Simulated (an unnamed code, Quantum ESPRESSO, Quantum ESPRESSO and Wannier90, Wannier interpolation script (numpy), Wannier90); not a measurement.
**NbH: spin Hall conductivity from Wannier functions**

Wanted: a Wannier model of NbH with spin–orbit coupling and its spin Hall conductivity.

Calculated with Quantum ESPRESSO and Wannier90; PBE, plane waves, spinors with spin–orbit coupling; Wannier interpolation.

Most raw output is cut from this account.

**1. The starting structure**

The structure is tetragonal, space group I4/mmm (No. 139). The conventional cell has a = 3.214 Å, b = 3.214 Å, c = 3.969 Å, α = 90.00°, β = 90.00°, γ = 90.00°. Nearest to Nb lie 6 H at 1.98 to 2.27 Å. H has 6 Nb at 1.98 to 2.27 Å nearest. Farther neighbours are not listed.

The cell is taken from the Materials Project. The cell comes from a database of computed structures and need not be a phase that has been made.

**2. The state with spin–orbit coupling**

Without spin–orbit coupling the spin Hall conductivity of a non-magnetic crystal vanishes, so the run uses two-component states. It also sets the energy scale for the windows of the Wannier step.

Input file scf.in:

```
&control
  calculation = 'scf', prefix = 'w', outdir = './tmp', pseudo_dir = './pseudo'
/
&system
  ibrav = 0, nat = 2, ntyp = 2
  ecutwfc = 84
  occupations = 'smearing', smearing = 'fd', degauss = 0.003675
  nbnd = 31
  noncolin = .true., lspinorb = .true.
/
&electrons
  conv_thr = 1e-09, mixing_beta = 0.1, mixing_mode = 'plain', electron_maxstep = 100
/
CELL_PARAMETERS angstrom
 -1.60696400 1.60696400 1.98430100
 1.60696400 -1.60696400 1.98430100
 1.60696400 1.60696400 -1.98430100
ATOMIC_SPECIES
 Nb 1.0 Nb.upf
 H 1.0 H.upf
ATOMIC_POSITIONS crystal
 Nb 0.00000000 0.00000000 0.00000000
 H 0.50000000 0.50000000 0.00000000
K_POINTS automatic
 9 9 9 0 0 0
```

Command:

```console
> OMP_NUM_THREADS=1 mpirun -n 4 pw.x -nk 4 -in scf.in > scf.out
```

Run time: 34 s. Hardware: 4 MPI ranks of Arm Neoverse V2, shared host; 2.2 min of CPU time.

Read from the output:

```
Fermi energy : 17.10 eV
```

The run, held to time reversal, converged; its Fermi energy lies at 17.10 eV on this program's zero.

**3. Reference path**

A path that lies mostly off the mesh serves as the test of the interpolation.

Input file bands.in:

```
&control
  calculation = 'bands', prefix = 'w', outdir = './tmp', pseudo_dir = './pseudo', verbosity = 'low'
/
&system
  ibrav = 0, nat = 2, ntyp = 2
  ecutwfc = 84
  occupations = 'smearing', smearing = 'fd', degauss = 0.003675
  nbnd = 31
  noncolin = .true., lspinorb = .true.
/
&electrons
  conv_thr = 1e-09, mixing_beta = 0.1, mixing_mode = 'plain', electron_maxstep = 100, diago_full_acc = .true.
/
CELL_PARAMETERS angstrom
 -1.60696400 1.60696400 1.98430100
 1.60696400 -1.60696400 1.98430100
 1.60696400 1.60696400 -1.98430100
ATOMIC_SPECIES
 Nb 1.0 Nb.upf
 H 1.0 H.upf
ATOMIC_POSITIONS crystal
 Nb 0.00000000 0.00000000 0.00000000
 H 0.50000000 0.50000000 0.00000000
K_POINTS crystal_b
6
 0.00000000 0.00000000 0.00000000 10
 0.00000000 -0.00000000 0.50000000 10
 0.25000000 0.25000000 0.25000000 10
 0.00000000 0.50000000 -0.00000000 10
 0.00000000 0.00000000 0.00000000 10
 0.50000000 0.50000000 -0.50000000 10
```

Command:

```console
> OMP_NUM_THREADS=1 mpirun -n 4 pw.x -nk 4 -in bands.in > bands.out
```

Run time: 14 s. Hardware: 4 MPI ranks.

**4. States on the Wannier mesh**

This interface needs every point of a uniform mesh, without symmetry, and many empty states for the outer window.

Input file nscf.in:

```
&control
  calculation = 'nscf', prefix = 'w', outdir = './tmp', pseudo_dir = './pseudo', verbosity = 'low'
/
&system
  ibrav = 0, nat = 2, ntyp = 2
  ecutwfc = 84
  occupations = 'smearing', smearing = 'fd', degauss = 0.003675
  nbnd = 50
  noncolin = .true., lspinorb = .true.
  nosym = .true., noinv = .true.
/
&electrons
  conv_thr = 1e-09, mixing_beta = 0.1, mixing_mode = 'plain', electron_maxstep = 100, diago_full_acc = .true.
/
CELL_PARAMETERS angstrom
 -1.60696400 1.60696400 1.98430100
 1.60696400 -1.60696400 1.98430100
 1.60696400 1.60696400 -1.98430100
ATOMIC_SPECIES
 Nb 1.0 Nb.upf
 H 1.0 H.upf
ATOMIC_POSITIONS crystal
 Nb 0.00000000 0.00000000 0.00000000
 H 0.50000000 0.50000000 0.00000000
K_POINTS crystal
216
 0.0000000000 0.0000000000 0.0000000000 0.00462963
 0.0000000000 0.0000000000 0.1666666667 0.00462963
 0.0000000000 0.0000000000 0.3333333333 0.00462963
 ... (the rest of the uniform mesh)
```

Command:

```console
> OMP_NUM_THREADS=1 mpirun -n 4 pw.x -nk 4 -in nscf.in > nscf.out
```

The job ended after 1.9 min (4 MPI ranks).

**5. Overlaps, projections and spin matrices**

Overlaps between neighbouring points give spreads and the position operator; the spin matrices serve the spin current.

Input file pw2wan.in:

```
&inputpp
  outdir = './tmp', prefix = 'w', seedname = 'w'
  write_mmn = .true., write_amn = .true., write_spn = .true., spn_formatted = .true.
/
```

Command:

```console
> OMP_NUM_THREADS=1 mpirun -n 4 pw2wannier90.x -in pw2wan.in > pw2wannier90.out
```

It took 36 s on 4 MPI ranks; 2.4 min of CPU time.

**6. Wannier90**

The subspace is chosen for smoothness across the zone with the frozen states kept; with no localisation steps the functions are the projections of the trial orbitals on that subspace.

Input file w.win:

```
num_wann = 20
num_bands = 42
exclude_bands = 1-8
dis_win_max = 53.47
dis_froz_max = 20.1
dis_num_iter = 100
dis_conv_tol = 1e-7
dis_mix_ratio = 0.8
num_iter = 0
conv_tol = 1e-6
conv_window = 4
num_print_cycles = 50
guiding_centres = true
spinors = true
spn_formatted = true
write_u_matrices = true
begin projections
f=0.000000,0.000000,0.000000:s;p;d
f=0.500000,0.500000,0.000000:s
end projections
begin unit_cell_cart
ang
 -1.60696400 1.60696400 1.98430100
 1.60696400 -1.60696400 1.98430100
 1.60696400 1.60696400 -1.98430100
end unit_cell_cart
begin atoms_frac
Nb 0.00000000 0.00000000 0.00000000
H 0.50000000 0.50000000 0.00000000
end atoms_frac
mp_grid = 6 6 6
begin kpoints
 0.0000000000 0.0000000000 0.0000000000
 0.0000000000 0.0000000000 0.1666666667
 0.0000000000 0.0000000000 0.3333333333
 ... (the rest of the uniform mesh)
end kpoints
```

Command:

```console
> OMP_NUM_THREADS=1 mpirun -n 4 wannier90.x w > wannier90.out
```

Read from the output:

| Property | Result |
| --- | --- |
| gauge-invariant spread | 19.34 Å² |
| diagonal spread | 2.76e-4 Å² |
| off-diagonal spread | 13.32 Å² |
| total spread | 32.66 Å² |

**7. Check of the interpolation**

Before any sum the model is held against the path.

Input file w.win:

```
(the same file with)
geninterp = true
```

Command:

```console
> OMP_NUM_THREADS=1 postw90.x w > geninterp.out
```

Wannier model against the run's bands. Electronic bands along the path, in eV, zero at the Fermi level; # counts the bands kept:

| point | #3 | #4 | #5 | #6 | #7 | #8 | #9 | #10 |
| --- | --- | --- | --- | --- | --- | --- | --- | --- |
| Γ | -0.74 | -0.74 | -0.67 | -0.67 | 0.65 | 0.65 | 0.96 | 0.96 |
| halfway | -2.17 | -2.17 | -0.94 | -0.94 | 1.21 | 1.21 | 1.64 | 1.64 |
| X | -3.25 | -3.25 | 1.29 | 1.29 | 3.10 | 3.10 | 3.68 | 3.68 |
| halfway | -2.90 | -2.90 | -0.09 | -0.09 | 2.43 | 2.43 | 3.69 | 3.69 |
| P | -1.86 | -1.86 | -1.78 | -1.78 | 1.05 | 1.05 | 3.69 | 3.69 |
| halfway | -3.19 | -3.19 | -1.54 | -1.54 | 0.62 | 0.62 | 3.18 | 3.18 |
| N | -4.34 | -4.34 | -1.57 | -1.57 | -0.06 | -0.06 | 3.23 | 3.23 |
| halfway | -1.85 | -1.85 | -0.86 | -0.86 | 0.51 | 0.51 | 1.71 | 1.71 |
| Γ | -0.74 | -0.74 | -0.67 | -0.67 | 0.65 | 0.65 | 0.96 | 0.96 |
| halfway | -1.95 | -1.95 | 0.29 | 0.29 | 0.62 | 0.62 | 0.70 | 0.70 |
| M | -3.63 | -3.63 | 3.67 | 3.67 | 3.74 | 3.74 | 4.25 | 4.25 |

The same for DFT:

| point | #3 | #4 | #5 | #6 | #7 | #8 | #9 | #10 |
| --- | --- | --- | --- | --- | --- | --- | --- | --- |
| Γ | -0.74 | -0.74 | -0.67 | -0.67 | 0.65 | 0.65 | 0.96 | 0.96 |
| X | -3.25 | -3.25 | 1.29 | 1.29 | 3.08 | 3.08 | 3.65 | 3.65 |
| P | -1.86 | -1.86 | -1.78 | -1.78 | 1.08 | 1.08 | 3.67 | 3.67 |
| N | -4.34 | -4.34 | -1.57 | -1.57 | -0.06 | -0.06 | 3.17 | 3.17 |
| Γ | -0.74 | -0.74 | -0.67 | -0.67 | 0.65 | 0.65 | 0.96 | 0.96 |
| M | -3.63 | -3.63 | 3.67 | 3.67 | 3.67 | 3.67 | 4.22 | 4.22 |

Numbers from this step:

- miss along the path near the Fermi energy, r.m.s.: 0.0173 eV
- miss along the path near the Fermi energy, largest: 0.0729 eV

**8. Berry-phase sums**

The spin Berry curvature peaks sharply where spin–orbit coupling splits states near the Fermi energy, so the sum is repeated on finer meshes, and a temperature smooths the occupation step.

A script takes Wannier90's subspace and gauge as they are, with no iterations of its own, and reads the exact spin matrices. Pairs of states closer than 0.02 eV are damped in the spin and orbital sums (the key broadening serves the optics alone). Meshes are rounded to multiples of the Wannier mesh, and the results are averaged over the point group, which imposes its zeros and equalities. 

Input file berry.in:

```
seed = w
model = wannier90
reduce_mesh = true
fermi_energy = 17.09992
temperature = 100
threads = 4
electrons = 6
meshes = 42 42 42  84 84 84  132 132 132
outer_window = 7.31 53.47
frozen_window = 7.31 20.1
broadening = 0.05
```

Command:

```console
> python berry.py berry.in
```

Elapsed: 61 s, on 4 threads; peak memory 0.39 GiB.

Counting electrons on the dense mesh moves the Fermi energy by +34 meV from the typed one; the mesh and smearing of the self-consistent run and the miss of the model all enter. All sums of the script use the moved value.

The model follows the run's bands within 1.5 eV of the Fermi energy to 17 meV r.m.s. and 73 meV at worst, inside the 50 and 400 meV that were set as limits.

On the meshes from coarse to fine the spin Hall component z:xy at 100 K reads -375, -370 and -371 (hbar/e) S/cm. The last step changes it by under 1 %, so at the Fermi energy the sum has settled for this model.

T = 100 K, mesh [132, 132, 132]. Table of spin Hall conductivity by shift of the Fermi energy, zero at the neutral filling; values in (hbar/e) S/cm:

| shift of the Fermi energy (eV) | z:xy | x:yz | y:zx |
| --- | --- | --- | --- |
| -1.50 | -72.5 | -102 | -100 |
| -1.40 | -71.2 | -112 | -110 |
| -1.30 | -76.1 | -119 | -118 |
| -1.20 | -88.8 | -93 | -91.9 |
| -1.10 | -106 | -105 | -103 |
| -1.00 | -133 | -126 | -124 |
| -0.90 | -180 | -159 | -155 |
| -0.80 | -299 | -214 | -205 |
| -0.65 | -507 | -487 | -463 |
| -0.55 | -472 | -723 | -703 |
| -0.45 | -616 | -805 | -794 |
| -0.35 | -787 | -891 | -895 |
| -0.25 | -764 | -849 | -874 |
| -0.15 | -568 | -762 | -801 |
| -0.05 | -424 | -679 | -715 |
| 0.00 | -371 | -598 | -634 |
| 0.05 | -319 | -499 | -535 |
| 0.15 | -218 | -412 | -445 |
| 0.25 | -177 | -329 | -350 |
| 0.35 | -192 | -276 | -285 |
| 0.45 | -238 | -235 | -244 |
| 0.55 | -298 | -212 | -197 |
| 0.65 | -555 | -232 | -218 |
| 0.80 | -381 | -219 | -200 |
| 0.90 | -212 | -172 | -146 |
| 1.00 | -144 | -150 | -120 |
| 1.10 | -101 | -142 | -111 |
| 1.20 | -65.4 | -147 | -119 |
| 1.30 | -36.4 | -184 | -156 |
| 1.40 | 11.2 | -393 | -358 |
| 1.50 | -19.7 | -254 | -224 |

Lorentzian half width 0.05 eV; sound only where both levels lie in the frozen window. Table of interband conductivity by photon energy:

| photon energy (eV) | Re xx = Re yy (S/cm) | Re zz (S/cm) |
| --- | --- | --- |
| 0.0000 | 574 | 549 |
| 0.2500 | 1803 | 1591 |
| 0.5000 | 3505 | 2384 |
| 0.7500 | 4295 | 3418 |
| 1.0000 | 3783 | 5235 |
| 1.2500 | 3845 | 8099 |
| 1.5000 | 3935 | 9045 |
| 1.7500 | 4240 | 8724 |
| 2.0000 | 4344 | 8326 |
| 2.2500 | 4982 | 9066 |
| 2.5000 | 5514 | 6728 |
| 2.7500 | 5042 | 5783 |
| 3.0000 | 5020 | 5980 |
| 3.2500 | 4965 | 6245 |
| 3.5000 | 5199 | 6206 |
| 3.7500 | 5826 | 6349 |
| 4.0000 | 5984 | 6579 |
| 4.2500 | 6692 | 7226 |
| 4.5000 | 7427 | 7944 |
| 4.7500 | 6346 | 6449 |
| 5.0000 | 4139 | 3993 |
| 5.2500 | 3852 | 3915 |
| 5.5000 | 4153 | 4388 |
| 5.7500 | 4808 | 5047 |
| 6.0000 | 4400 | 5677 |

**9. Spin Hall conductivity by postw90**

postw90 gives one component by its own formula, as a check of size and sign.

Input file w.win:

```
(the same file with)
berry = true
berry_task = shc
shc_method = qiao
berry_kmesh = 30 30 30
shc_alpha = 1
shc_beta = 2
shc_gamma = 3
kubo_adpt_smr = false
kubo_smr_fixed_en_width = 0.05
fermi_energy_min = 16.0999
fermi_energy_max = 18.0999
fermi_energy_step = 0.1
```

Command:

```console
> OMP_NUM_THREADS=1 mpirun -n 4 postw90.x w > shc.out
```

T = 0 K, mesh [30, 30, 30]. The spin Hall conductivity, z:xy by shift of the Fermi energy, zero at the Fermi energy typed for the model:

| shift of the Fermi energy (eV) | spin Hall conductivity, z:xy ((hbar/e) S/cm) |
| --- | --- |
| -1.000 | -122 |
| -0.900 | -158 |
| -0.800 | -232 |
| -0.700 | -462 |
| -0.600 | -520 |
| -0.500 | -401 |
| -0.400 | -1029 |
| -0.300 | -1194 |
| -0.200 | -798 |
| -0.100 | -533 |
| 0.000 | -466 |
| 0.100 | -286 |
| 0.200 | -203 |
| 0.300 | -195 |
| 0.400 | -212 |
| 0.500 | -244 |
| 0.600 | -357 |
| 0.700 | -636 |
| 0.800 | -546 |
| 0.900 | -294 |
| 1.000 | -164 |

The scan is centred on the Fermi energy typed for the model. At zero temperature and on this coarse mesh it is a rough check: at zero shift it gives -466, and the dense sum at 100 K gave -371 for this component, at a Fermi energy moved by +34 meV. The two also damp close pairs of states differently (0.05 and 0.02 eV), which matters where spin–orbit splittings are that small.

**10. By hand**

The volume an atom is 10.25 Å³, and its cube root, d = 2.17 Å, serves as a length scale. One conductance quantum over that length gives (e²/h)/d = 3.874×10⁻⁵ S / 2.17×10⁻⁸ cm = 1785 S/cm. The computed -371 (ħ/e) × S/cm is -0.21 of that. For a sample with a resistivity of 50 μΩ cm (σ = 2×10⁴ S/cm, a value assumed for the example) the spin Hall angle, θ = (2e/ħ) σ_s/σ, would be 2 × -371/20000 = -3.7 %; authors who leave out the factor 2 quote half of that.

**11. Results**

* spin Hall conductivity z:xy (spin:current,field) at 100 K: -371 (hbar/e) S/cm
* Wannier functions: 20, miss along the path 17 meV r.m.s. near the Fermi energy

The spin Hall conductivity z:xy is -371 (hbar/e) S/cm. Within ±1.0 eV this spin Hall component is largest in size, about -801, with the Fermi energy shifted by -0.30 eV; away from zero shift the mesh wasn't checked. The largest component of the tensor is another one, x:zy with 634 on the last mesh and 634 on the one before. Only the intrinsic part is computed; wherever there are carriers, scattering adds side-jump and skew parts of either sign. The cell comes from a database of computed structures and need not be a phase that has been made.

[Logs and program files are shortened in this print: banners, set-up blocks, solver, clock and traceback lines can be left out without a mark of their own.]

[Logs are printed without paths, hosts, clocks, repeated set-up lines and the standing remarks that a program may print on its own settings, such as how far it seeks lower states.]

[Hosts, paths, dates, database ids (printed as entryN), source tags and the programs' standing remarks are cut or masked in the printed files.]

[Where a cell is said to come from a database of computed structures, the database is the Materials Project.]

[Lattice constants of own cells that a recipe calls measured were typed without a cited source.]

[This study's Quantum ESPRESSO runs used version 7.5.]
